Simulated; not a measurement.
# AlAs (F-43m): modes against uniaxial strain along [110], part 3 of 3

Aim: how do the optical modes of AlAs (F-43m) shift and split under this strain?

DFT PBE, scalar-relativistic, plane waves, PAW; PAW set soft_1.

So far, mean static dielectric tensor (ions relaxed, fixed cell): step 4 (zone-centre response at rest) 11.6.

**7. Relaxation of a member: uniaxial strain of -4 % along [110] (continued)**

Relaxation path:

| step | energy less that of the first step (eV) | largest force component (eV/Å) | pressure (GPa) | volume (Å³) |
| --- | --- | --- | --- | --- |
| 1 | 0.0000 | 0.0871 | 1.89 | 45.75 |
| 2 | -0.0007 | 0.0174 | 1.55 | 45.95 |
| 3 | -0.0007 | 0.0005 | 1.52 | 45.96 |
| 4* | -0.0007 | 0.0005 | 1.52 | 45.96 |

Relaxation steps marked * repeat the geometry before them on a plane-wave basis chosen anew for their cell, so energy and pressure can jump there.

The run keeps the 4 symmetry operations that it works with, so distortions that break them were not tested.

| conventional cell, symmetrised | before | after | change |
| --- | --- | --- | --- |
| a (Å) | 3.888 | 3.888 | +0.0 % |
| b (Å) | 4.054 | 4.055 | +0.0 % |
| c (Å) | 5.805 | 5.830 | +0.4 % |
| volume (Å³/atom) | 22.87 | 22.98 | +0.5 % |

Final coordinates:

```
Al As
1.0
    -0.05885    2.80831    2.91499
     2.80831   -0.05885    2.91499
     2.74946    2.74946    0.00000
Al As
1 1
Direct
  0.00298 0.00298 0.99702
  0.74702 0.74702 0.75298
```

Numbers from this step:

```
pressure          : 1.520 GPa
gap on the k-mesh : 1.144 eV
volume per atom   : 22.98 Å³
```

The largest force component left is 0.46 meV/Å.

**8. Zone-centre modes of the member: uniaxial strain of -4 % along [110]**

The zone-centre modes follow for uniaxial strain of -4 % along [110].

Contents of input.yaml:

```yaml
crystal:
  lattice:
    - [-0.0588510425, 2.8083095523, 2.9149859713]
    - [2.8083095523, -0.0588510425, 2.9149859713]
    - [2.7494585099, 2.7494585099, 0.0]
  atoms:
    - { symbol: Al, position: [0.002979217, 0.002979217, -0.002979217] }
    - { symbol: As, position: [0.747020783, 0.747020783, 0.752979217] }
kpoints:
  mp_grid: { grid: [12, 12, 12] }
hamiltonian:
  xc: pbe
  pseudopotentials: { kind: paw, paw: { folder: soft_1 } }
scf:
  occupations: { method: fixed }
output:
  eigenvalues: true
phonons:
  method: dfpt
```

The run is started by

```bash
$ dft run input.yaml --threads 4 --pin off --max-ram 10240MiB --backend cpu --events-out ev --progress --plain --runs-dir out
```

Numbers of over 12 decimals in the logs are rounded to 6 here.

The program printed:

```text
[...]
Crystal: 2 atoms, lattice volume = 45.958 Å³
Basis set: ecut = 420 eV, 905 PW (Γ), exchange–correlation on 60×60×60 points (8 copies of the dense FFT grid, shifted against one another)
Bands: 13, of which v1, the nominal top of the filled ones, is band 9 counted from 1 (8 counted from 0)
Symmetry: 4 space group operations
k-points: 476 of 1728 (irreducible under 2 space group operations, time reversal used)
[...]
k-point 1: bands = [... 5 lower, -5.7460, 5.2736, 5.7892, 5.9142, 8.3347, 10.1468, 10.4622, 10.6373]
  k-point 2: bands = [... 5 lower, -5.5422, 4.0027, 5.6272, 5.6574, 8.5787, 10.4888, 10.6615, 11.3733]
  k-point 475: bands = [... 5 lower, -3.9758, 0.4414, 3.7625, 4.2672, 7.4737, 8.6022, 16.1784, 16.2880]
[...]
ASR residual: 2.659e-5 → 0.000e0 eV/Å²; symmetrization residual: 1.100e-6 eV/Å²
  ASR residual per site (eV/Å²): 1.57e-5 2.66e-5
  Γ frequencies (cm⁻¹): 0.00 0.00 0.00 347.79 354.83 356.15
[...]
[key lines of the parts left out:]
SCF converged after 9 iterations
Free energy (F): -5394.598029 eV
Fermi energy:    6.233815 eV
```

It took 30 s on 4 threads of Arm Neoverse V2, shared host; peak memory 1 GiB; 1.9 min of CPU time.

This step gave:

```
sum-rule residual before enforcement                    : 2.66e-5 eV/Å²
highest optical mode at the zone centre (no LO-TO term) : 356.1 cm⁻¹
lowest optical zone-centre mode                         : 347.8 cm⁻¹
```

Without the LO-TO term. Patterns of degenerate modes are one choice out of their space. Modes at Γ, with each element's share of the kinetic energy:

| mode | frequency (cm⁻¹) | symmetry | Al % | As % |
| --- | --- | --- | --- | --- |
| 1 | 0.0 | acoustic | 26 | 74 |
| 2 | 0.0 | acoustic | 26 | 74 |
| 3 | 0.0 | acoustic | 26 | 74 |
| 4 | 347.8 | B2 | 74 | 26 |
| 5 | 354.8 | B1 | 74 | 26 |
| 6 | 356.1 | A1 | 74 | 26 |

Without the LO-TO term the lowest optical mode is real, 348 cm⁻¹, and the highest lies at 356.1 cm⁻¹.

**9. The series together**

The members are set side by side, also those not shown above.

Stress is positive in compression; energies are extrapolated to zero smearing, and E0 is that at rest; the edges not held and the atoms are relaxed in each cell. State of the crystal along the series:

| strain (%) | stress along the axis (GPa) | free strain along [-110] (%) | free strain along [001] (%) | E - E0 (meV/atom) | gap on mesh (eV) |
| --- | --- | --- | --- | --- | --- |
| -4 | 4.563 | 0.1097 | 1.78 | 13.17 | 1.144 |
| -3 | 3.349 | 0.07851 | 1.349 | 7.28 | 1.244 |
| -2 | 2.186 | 0.05046 | 0.9101 | 3.182 | 1.337 |
| -1 | 1.072 | 0.02587 | 0.4615 | 0.7834 | 1.424 |
| 0 | 0.006168 | 0 | 0 | 0 | 1.505 |
| 1 | -1.02 | -0.01678 | -0.4612 | 0.747 | 1.448 |
| 2 | -1.997 | -0.03175 | -0.9356 | 2.946 | 1.381 |
| 3 | -2.93 | -0.04297 | -1.419 | 6.515 | 1.306 |
| 4 | -3.82 | -0.0507 | -1.911 | 11.38 | 1.225 |

Without the LO-TO term; optical modes are counted from below at rest and tracked from member to member by their patterns, and modes that stay within 0.3 cm⁻¹ of each other stand once; labels, where given, are those at rest; the edges not held and the atoms are relaxed in each cell. Optical modes along the series:

| strain (%) | optical mode 1 T2, moving along [110] (cm⁻¹) | optical mode 2 T2, moving along [001] (cm⁻¹) | optical mode 3 T2, moving along [-110] (cm⁻¹) |
| --- | --- | --- | --- |
| -4 | 354.8 | 356.1 | 347.8 |
| -3 | 353.1 | 353.4 | 347 |
| -2 | 350.9 | 350.7 | 346.4 |
| -1 | 348.4 | 348 | 345.8 |
| 0 | 345.4 | 345.4 | 345.4 |
| 1 | 342 | 342.8 | 345 |
| 2 | 338.2 | 340.3 | 344.7 |
| 3 | 334.1 | 337.9 | 344.5 |
| 4 | 329.7 | 335.5 | 344.4 |

Value and slope at zero strain of a cubic (a lower polynomial where under five rows exist) through the rows within 2 % of rest. Slopes at rest:

| mode | frequency (cm⁻¹) | shift per percent of strain (cm⁻¹) | shift per GPa of compressive stress (cm⁻¹) |
| --- | --- | --- | --- |
| optical mode 1 T2, moving along [110] | 345.4 | -3.19 | 3.05 |
| optical mode 2 T2, moving along [001] | 345.4 | -2.58 | 2.47 |
| optical mode 3 T2, moving along [-110] | 345.4 | -0.38 | 0.37 |

**10. What came out**

- members: 9
- highest optical mode at the zone centre (no LO-TO term), at rest: 345.4 cm⁻¹
- Young’s modulus along [110]: 105 GPa
- optical mode 1 T2, moving along [110], shift per percent: -3.19 cm⁻¹
- optical mode 2 T2, moving along [001], shift per percent: -2.58 cm⁻¹
- optical mode 3 T2, moving along [-110], shift per percent: -0.38 cm⁻¹

The stress changes by 1.05 GPa for each percent, a Young’s modulus of 105 GPa along [110]. For each percent the free edges respond with -0.02 % along [-110] and -0.46 % along [001]. The strain lowers the symmetry: the level at 345.4 cm⁻¹ splits, into 354.8, 356.1 and 347.8 cm⁻¹ at -4 %. The fastest shift in the table of slopes is -3.2 cm⁻¹ for each percent (optical mode 1 T2, moving along [110]), or 3.0 cm⁻¹ for each GPa of compressive stress. For small strain, the measured shift of a line that Raman or infrared light can see, divided by its slope, estimates the stress, if the state of stress is of this kind. For infrared-active modes these slopes hold for the transverse lines; longitudinal ones carry the field and shift otherwise. With the field response the log warns that the k mesh is coarse for the force constants too, so the frequencies are to be taken as unconverged. These are harmonic frequencies at zero temperature: anharmonic shifts, linewidths and thermal expansion are left out. Only the zone centre was solved, so an instability at another wavevector cannot show here.

[Logs are printed without paths, hosts, clocks, repeated set-up lines and the standing remarks that a program may print on its own settings, such as how far it seeks lower states.]

[Hosts, paths, dates, database ids (printed as entryN), source tags and the programs' standing remarks are cut or masked in the printed files.]
